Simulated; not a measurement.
## Cost against accuracy in the optics of LaSb

Settings are changed, step by step, from a base run on LaSb.

Main program and level: unnamed code; DFT, PBE, plane-wave PAW, default files, scalar-relativistic, independent-particle optical response without local fields.

### Step 1. Starting point

It takes space group Fm-3m (No. 225, cubic). The conventional cell has a = 6.490 Å, b = 6.490 Å, c = 6.490 Å, α = 90.00°, β = 90.00°, γ = 90.00°. La has 6 Sb at 3.25 Å nearest. Nearest to Sb lie 6 La at 3.25 Å. Farther neighbours are not listed.

### Step 2. Spectrum

The spectrum is a sum over vertical transitions between filled and empty bands at the fixed density, so many empty bands are needed.

Input file input.yaml:

```yaml
crystal:
  lattice:
    - [0.0, 3.245, 3.245]
    - [3.245, 0.0, 3.245]
    - [3.245, 3.245, 0.0]
  atoms:
    - { symbol: La, position: [0.0, 0.0, 0.0] }
    - { symbol: Sb, position: [0.5, 0.5, 0.5] }
kpoints:
  mp_grid: { grid: [8, 8, 8] }
scf:
  occupations: { method: fermi_dirac, width: 0.1 }
hamiltonian:
  xc: pbe
  pseudopotentials: { kind: paw }
output:
  optics:
    e_range: [0, 30]
    de: 0.05
    sigma: 0.2
    drude_damping: 0.1
    nscf_kmesh: { grid: [11, 11, 11] }
    bands: auto
```

The run is started by

```sh
> dft run input.yaml --threads 2 --pin off --max-ram 5120MiB --backend cpu --events-out ev --progress --plain --runs-dir out
```

Numbers of over 12 decimals in the logs are rounded to 6 here.

Output:

```text
[...]
Crystal: 2 atoms, lattice volume = 68.340 Å³
Basis set: ecut = 420 eV, 1363 PW (Γ)
Bands: 17, of which v1, the nominal top of the filled ones, is band 13 counted from 1 (12 counted from 0)
[...]
Space group: Fm-3m (ITA 225), of the structure as read, at distance tolerance 4.1e-5 Å
k-points: 29 of 512
[...]
preconditioner: auto → none  [insulator: Δε(μ)=0.288 eV  Ē_g=10.631 eV  σ=0.100 eV  W_gap=0.60  n_scr=14 (ndim 8)  ℏωp=16.8 eV  f_vac=0.000  D(μ)=0.28/eV (n_scr^D=0)  ε∞_Penn≈3.5]
[...]
SCF 1 converged in 9 iterations: F = -12737.131918 eV  dr2 = 1.25e-12
[...]
SCF converged after 9 iterations
Free energy (F): -12737.131918 eV
[...]
Fermi energy:    9.661851 eV
[...]
(head of the table of spectra)
# intraband_term = drude
# n_periodic_directions = 3
# eps1_interband_at_0(xx yy zz xy xz yz) = 37.369933 37.369933 37.369933 -0.000000 0.000000 0.000000
# eps1_interband_at_0_completed(xx yy zz) = 37.390880 37.390880 37.390880
# k_sum = mesh_cells
# eps2_relative_error = 0.0003
# drude_weight_relative_error = 0.0013
# eps1_interband_at_0_relative_error = 0.0037
# f_sum_interband_n_eff(xx yy zz) = 23.770607 23.770607 23.770607
# f_sum_interband_n_eff_momentum_only(xx yy zz) = 15.759167 15.759167 15.759167
# fermi_ev = 9.689398
# fermi_mp_grid = 11 11 11
# fermi_mp_shift = 0 0 0
# occupation_method = fermi_dirac
# smearing_width_ev = 1e-1
# drude_damping_ev = 1e-1
# drude_plasma_energy_squared_ev2(xx yy zz xy xz yz) = 2.943798 2.943798 2.943798 0.000000 -0.000000 0.000000
# drude_plasma_energy_ev(xx yy zz) = 1.715750 1.715750 1.715750
# f_sum_intraband_n_eff(xx yy zz) = 0.145904 0.145904 0.145904
# f_sum_n_eff(xx yy zz) = 23.916511 23.916511 23.916511 of n_electrons = 26.000000
```

Run time: 1.8 min. Hardware: 2 threads of Intel Xeon 6975P-C (Granite Rapids), shared host; peak memory 1.3 GiB; 3.3 min of CPU time.

Numbers from this step:

| Item | Value |
| --- | --- |
| main peak of the optical conductivity above 1 eV, first axis | 20.23 eV |
| centre of weight of the strongest loss peak in the window | 22.58 eV |
| Drude plasma energy, first axis | 1.716 eV |
| bands summed | 66 |
| spectra valid up to | 32.81 eV |
| program's estimate of the k-sum error in Im epsilon | 0.03 % |
| electrons in the f-sum | 23.92 |

The Im ε, any direction has structure finer than the step of the table below, so its rows give means over 1 eV, whole bins alone (the curve runs from 0.3 to 30 eV). Peaks (eV: height): 3.2: 13.2, 4.7: 11.5, 20.2: 2.93.

Im ε, any direction against photon energy; means over each step:

```
photon energy (eV)  Im ε, any direction
                 1                 14.4
                 2                 11.2
                 3                 12.5
                 4                 9.63
                 5                 10.5
                 6                 5.94
                 7                 3.81
                 8                 1.34
                 9                 1.06
                10                 1.52
                11                 1.33
                12                0.763
                13                0.532
                14                0.228
                15                0.174
                16                0.174
                17                0.658
                18                 1.15
                19                 1.51
                20                 2.63
                21                 1.15
                22                0.456
                23                0.319
                24                0.282
                25                0.434
                26                0.278
                27                0.145
                28                0.166
                29                0.121
```

### Step 3. Denser mesh, 15×15×15

The spectrum is a sum over the zone, so the mesh is the first thing to converge.

Changes to input.yaml since step 2:

```diff
@@ -21,3 +21,3 @@
     drude_damping: 0.1
-    nscf_kmesh: { grid: [11, 11, 11] }
+    nscf_kmesh: { grid: [15, 15, 15] }
     bands: auto
```

Output:

```text
[...]
Crystal: 2 atoms, lattice volume = 68.340 Å³
Basis set: ecut = 420 eV, 1363 PW (Γ)
Bands: 17, of which v1, the nominal top of the filled ones, is band 13 counted from 1 (12 counted from 0)
[...]
k-points: 29 of 512
[...]
SCF 1 converged in 9 iterations: F = -12737.131918 eV  dr2 = 1.25e-12
[...]
SCF converged after 9 iterations
Free energy (F): -12737.131918 eV
[...]
Fermi energy:    9.661851 eV
[...]
(head of the table of spectra)
# intraband_term = drude
# n_periodic_directions = 3
[...]
# eps1_interband_at_0_completed(xx yy zz) = 37.395546 37.395546 37.395546
# k_sum = mesh_cells
# eps2_relative_error = 0.0007
# drude_weight_relative_error = 0.0104
# eps1_interband_at_0_relative_error = 0.0037
# f_sum_interband_n_eff(xx yy zz) = 23.764842 23.764842 23.764842
# f_sum_interband_n_eff_momentum_only(xx yy zz) = 15.759076 15.759076 15.759076
# fermi_ev = 9.689413
# fermi_mp_grid = 15 15 15
# fermi_mp_shift = 0 0 0
# occupation_method = fermi_dirac
# smearing_width_ev = 1e-1
# drude_damping_ev = 1e-1
[...]
# drude_plasma_energy_ev(xx yy zz) = 1.715846 1.715846 1.715846
# f_sum_intraband_n_eff(xx yy zz) = 0.145920 0.145920 0.145920
# f_sum_n_eff(xx yy zz) = 23.910762 23.910762 23.910762 of n_electrons = 26.000000
```

Run time: 97 s. Hardware: 2 threads; peak memory 1.5 GiB; 3 min of CPU time.

This step gave:

```
program's estimate of the k-sum error in Im epsilon : 0.07 %
electrons in the f-sum                              : 23.91
```

The Im ε has structure finer than the step of the table below, so its rows give means over 1 eV, whole bins alone (the curve runs from 0.3 to 30 eV). Peaks (eV: height): base run 3.2: 13.2, 4.7: 11.5, 20.2: 2.93; denser mesh, 15×15×15 3.2: 13.2, 4.7: 11.5, 20.2: 2.93.

The runs together. Im ε against photon energy; means over each step:

```
photon energy (eV)  base run  denser mesh, 15×15×15
                 1      14.4                   14.4
                 2      11.2                   11.2
                 3      12.5                   12.5
                 4      9.63                   9.63
                 5      10.5                   10.5
                 6      5.94                   5.94
                 7      3.81                   3.81
                 8      1.34                   1.34
                 9      1.06                   1.06
                10      1.52                   1.52
                11      1.33                   1.33
                12     0.763                  0.763
                13     0.532                  0.532
                14     0.228                  0.228
                15     0.174                  0.174
                16     0.174                  0.174
                17     0.658                  0.658
                18      1.15                   1.15
                19      1.51                   1.51
                20      2.63                   2.63
                21      1.15                   1.15
                22     0.456                  0.456
                23     0.319                  0.319
                24     0.282                  0.282
                25     0.434                  0.434
                26     0.278                  0.278
                27     0.145                  0.145
                28     0.166                  0.166
                29     0.121                  0.121
```

The conductivity's main peak above 1 eV stays at 20.2 eV, the Drude plasma energy along the first axis stays at 1.72 eV and the centre of weight of the strongest loss peak stays at 22.6 eV, at about the same cost.

### Step 4. Cutoff, 300 eV

Against step 2, at the same geometry, the cutoff changes.

A check of the basis size.

Changes to input.yaml since step 3:

```diff
@@ -15,2 +15,4 @@
   pseudopotentials: { kind: paw }
+basis:
+  ecutwfc: 300
 output:
@@ -21,3 +23,3 @@
     drude_damping: 0.1
-    nscf_kmesh: { grid: [15, 15, 15] }
+    nscf_kmesh: { grid: [11, 11, 11] }
     bands: auto
```

A lower cutoff is cheaper; the question is how far the property drifts.

Output:

```text
Warning: basis.ecutwfc = 300 eV is below the records' recommended 420 eV, and the density's cutoff is lower with it unless basis.ecutrho_ratio is high enough to keep the records' density cutoff: compare with a run at a higher cutoff
[...]
Crystal: 2 atoms, lattice volume = 68.340 Å³
Basis set: ecut = 300 eV, 869 PW (Γ)
Bands: 17, of which v1, the nominal top of the filled ones, is band 13 counted from 1 (12 counted from 0)
[...]
k-points: 29 of 512
[...]
SCF 1 converged in 10 iterations: F = -12736.993962 eV  dr2 = 7.61e-13
[...]
SCF converged after 10 iterations
Free energy (F): -12736.993962 eV
[...]
Fermi energy:    9.666018 eV
[...]
(head of the table of spectra)
# intraband_term = drude
# n_periodic_directions = 3
[...]
# eps1_interband_at_0_completed(xx yy zz) = 37.694239 37.694239 37.694239
# k_sum = mesh_cells
# eps2_relative_error = 0.0004
# drude_weight_relative_error = 0.0013
# eps1_interband_at_0_relative_error = 0.0037
# f_sum_interband_n_eff(xx yy zz) = 23.767586 23.767586 23.767586
# f_sum_interband_n_eff_momentum_only(xx yy zz) = 15.741652 15.741652 15.741652
# fermi_ev = 9.693709
# fermi_mp_grid = 11 11 11
# fermi_mp_shift = 0 0 0
# occupation_method = fermi_dirac
# smearing_width_ev = 1e-1
# drude_damping_ev = 1e-1
[...]
# drude_plasma_energy_ev(xx yy zz) = 1.733958 1.733958 1.733958
# f_sum_intraband_n_eff(xx yy zz) = 0.149017 0.149017 0.149017
# f_sum_n_eff(xx yy zz) = 23.916603 23.916603 23.916603 of n_electrons = 26.000000
```

Elapsed: 82 s, on 2 threads; peak memory 1.2 GiB; 2.6 min of CPU time.

Numbers from this step:

```
Drude plasma energy, first axis                     : 1.734 eV
program's estimate of the k-sum error in Im epsilon : 0.04 %
electrons in the f-sum                              : 23.92
```

The Im ε has structure finer than the step of the table below, so its rows give means over 1 eV, whole bins alone (the curve runs from 0.3 to 30 eV). Peaks (eV: height): base run 3.2: 13.2, 4.7: 11.5, 20.2: 2.93; cutoff, 300 eV 3.2: 13.2, 4.7: 11.5, 20.2: 2.93.

The runs together. The Im ε by photon energy; means over each step:

```
photon energy (eV)  base run  cutoff, 300 eV
                 1      14.4            14.4
                 2      11.2            11.3
                 3      12.5            12.5
                 4      9.63            9.64
                 5      10.5            10.5
                 6      5.94            5.93
                 7      3.81            3.79
                 8      1.34            1.33
                 9      1.06            1.05
                10      1.52            1.52
                11      1.33            1.33
                12     0.763           0.763
                13     0.532           0.530
                14     0.228           0.227
                15     0.174           0.173
                16     0.174           0.172
                17     0.658           0.652
                18      1.15            1.15
                19      1.51            1.50
                20      2.63            2.63
                21      1.15            1.16
                22     0.456           0.456
                23     0.319           0.318
                24     0.282           0.281
                25     0.434           0.433
                26     0.278           0.278
                27     0.145           0.145
                28     0.166           0.165
                29     0.121           0.120
```

The conductivity's main peak above 1 eV stays at 20.2 eV, the Drude plasma energy along the first axis goes from 1.72 to 1.73 eV and the centre of weight of the strongest loss peak stays at 22.6 eV, in 76 % of the base run's time.

### Step 5. One more variant

In this try the input is made faulty on purpose, to show what that does.

input.yaml, the sections that differ from step 4:

```yaml
scf:
  occupations: { method: fermi_dirac, width: 0.1 }
  max_iter: 60
output:
  optics:
    e_range: [0, 30]
    de: 0.05
    sigma: 1.5
    drude_damping: 0.1
    nscf_kmesh: { grid: [11, 11, 11] }
    bands: auto
# crystal, kpoints, hamiltonian: as in step 4
# basis: removed
```

Output:

```text
[...]
Crystal: 2 atoms, lattice volume = 68.340 Å³
Basis set: ecut = 420 eV, 1363 PW (Γ)
Bands: 17, of which v1, the nominal top of the filled ones, is band 13 counted from 1 (12 counted from 0)
Symmetry: 48 space group operations
[...]
k-points: 29 of 512
[...]
SCF iter   1: F=—  HF=-12737.133303 eV  |F-HF|=—  |Δ(HF+E_count)|=         —  Δρ=1.40e-3  dr2=2.60e-3  ethr=1.77e-3  ⟨swp⟩=4.9  Hψ=2107  notcnv=0
[...]
SCF iter   9: F=-12737.131918 eV  HF=-12737.131918 eV  |F-HF|=7.28e-12  |Δ(HF+E_count)|=  2.40e-10  Δρ=4.72e-8  dr2=1.25e-12  ethr=1.00e-12  ⟨swp⟩=3.0  Hψ=2005  notcnv=0
SCF 1 converged in 9 iterations: F = -12737.131918 eV  dr2 = 1.25e-12
[...]
NSCF: frozen V_eff on 56 k-points
output.optics: what the bands over the 74 summed would add to eps1, eps2 and the energy-loss function is held between a lower and an upper bound (4 Lanczos steps). eps1, eps2 and their loss function (loss_summed_bands) are given on every row as the summed bands alone make them. Along an axis, on a row where the two bounds hold the loss function to about 1 % of the greater of itself and 0.5 % of |1/eps|, its cell (loss_completed) is given, with the completed eps1 and eps2 that it is formed of (a cell that is left empty reads nan in the table and null in the record). The two bounds hold it so along every axis on all 600 rows up to 30.000 eV. [rest of the remark cut]
SCF converged after 9 iterations
Free energy (F): -12737.131918 eV
[...]
Internal energy: -12737.121129 eV  (E = F + TS)
E sigma→0 (E₀):  -12737.126523 eV
Entropy (-TS):   -0.010789 eV (-5.394 meV/atom)
Fermi energy:    9.661851 eV
[...]
--- Band table (eV; the first three rows and the last of 29) ---
  k-point 0: bands = [... 9 lower, 0.7048, 9.8477, 9.8477, 9.8477, 10.9377, 10.9377, 10.9377, 11.5735]
  k-point 1: bands = [... 9 lower, 0.8709, 9.0711, 9.3694, 9.3694, 10.9834, 11.1096, 11.1096, 11.7132]
  k-point 2: bands = [... 9 lower, 1.2988, 7.8231, 8.6638, 8.6638, 11.0739, 11.4353, 11.4353, 11.8311]
  k-point 28: bands = [... 9 lower, 1.5663, 7.8946, 8.2646, 8.2646, 11.3526, 11.3526, 11.7859, 11.7859]
```

It took 2 min on 2 threads; peak memory 1.2 GiB.

The run finished. A setting was moved off its sound value on purpose, so it serves as a test and not as the result.

The fault put into the input: lines several electronvolts wide (output.optics.sigma = 1.5).

The cure is to go back to the base run's input.

The conductivity's main peak above 1 eV, at 20.2 eV before, now lies at 4.87 eV, the Drude plasma energy along the first axis stays at 1.72 eV and the centre of weight of the strongest loss peak goes from 22.6 to 23.5 eV, at about the same cost. The lines are 1.5 eV wide here and 0.2 eV there, which moves peaks by itself.

The Im ε has structure finer than the step of the table below, so its rows give means over 1 eV, whole bins alone (the curve runs from 0.3 to 30 eV). Peaks (eV: height): sound run 3.2: 13.2, 4.7: 11.5, 20.2: 2.93; this run 2.5: 11.5, 19.8: 1.78.

The runs together. The Im ε by photon energy; means over each step:

```
photon energy (eV)  sound run  this run
                 1       14.4      8.48
                 2       11.2      11.2
                 3       12.5      11.3
                 4       9.63      10.4
                 5       10.5      8.83
                 6       5.94      6.52
                 7       3.81      4.05
                 8       1.34      2.24
                 9       1.06      1.47
                10       1.52      1.31
                11       1.33      1.15
                12      0.763     0.857
                13      0.532     0.549
                14      0.228     0.330
                15      0.174     0.250
                16      0.174     0.365
                17      0.658     0.684
                18       1.15      1.13
                19       1.51      1.59
                20       2.63      1.74
                21       1.15      1.32
                22      0.456     0.740
                23      0.319     0.423
                24      0.282     0.348
                25      0.434     0.331
                26      0.278     0.272
                27      0.145     0.200
                28      0.166     0.158
                29      0.121     0.141
```

(Continued in part 2 of 2.)

[Logs are printed without paths, hosts, clocks, repeated set-up lines and the standing remarks that a program may print on its own settings, such as how far it seeks lower states.]

[Hosts, paths, dates, database ids (printed as entryN), source tags and the programs' standing remarks are cut or masked in the printed files.]
